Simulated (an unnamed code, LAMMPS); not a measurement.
# Settings and their price: liquid 46P2O5-23Na2O-23ZnO-8NiO (mol %) at 1800 K (59 atoms)

Density of this cell: 2.82 g/cm³. The cell holds 59 atoms: 12 P, 6 Na, 3 Zn, 1 Ni and 37 O. Cell: a = 9.278 Å, b = 9.278 Å, c = 9.278 Å, α = 90.0°, β = 90.0°, γ = 90.0°. 59 atoms (12 P, 6 Na, 3 Zn, 1 Ni, 37 O) placed at random at 2.82 g/cm³, melted at 4000 K for 10 ps at fixed volume with the Morse and Coulomb pair potential with partial charges (Pedone, Malavasi, Menziani, Cormack and Segre, J. Phys. Chem. B 110, 11780 (2006)). Snapshot at the end of a hold of 10 ps at 1800 K and fixed volume.

Geometry: as built.

Reference run: Kohn-Sham DFT, PBE, PAW (set soft_2), plane waves (unnamed code), cutoff 420 eV, k-mesh 2×2×2, fermi-dirac smearing of 0.025 eV, spin polarised, started with a moment on one atom, ending at -2.0 μB in the cell.

* r.m.s. force component: 2.535 eV/Å
* pressure: 3.167 GPa
* spacing of highest filled and lowest empty level: 0.1032 eV
* SCF cycles: 23
* time: 4 min on 4 threads of Arm Neoverse V2, shared host

Variants, in no order:
A. cutoff 200 eV
B. cutoff 600 eV
C. Γ point alone
D. dispersion D3(BJ)+ATM

Q: Order the variants from the smallest to the largest r.m.s. change of the forces.

B, D, C, A.

```tsv
variant	Δ force, r.m.s. (meV/Å)	share of r.m.s. force (%)
B. cutoff 600 eV	1.18	0.0464
D. dispersion D3(BJ)+ATM	12.0	0.474
C. Γ point alone	21.3	0.840
A. cutoff 200 eV	681	26.9
```

The run was spin polarised, started with a moment on one atom, ending at -2.0 μB in the cell; that starting order needn't be the real material's, and it bears on forces, charges and levels. Without a Hubbard term or exact exchange, open shells on Ni are likely too delocalised.

[Logs are printed without paths, hosts, clocks, repeated set-up lines and the standing remarks that a program may print on its own settings, such as how far it seeks lower states.]

[Hosts, paths, dates, database ids (printed as entryN), source tags and the programs' standing remarks are cut or masked in the printed files.]
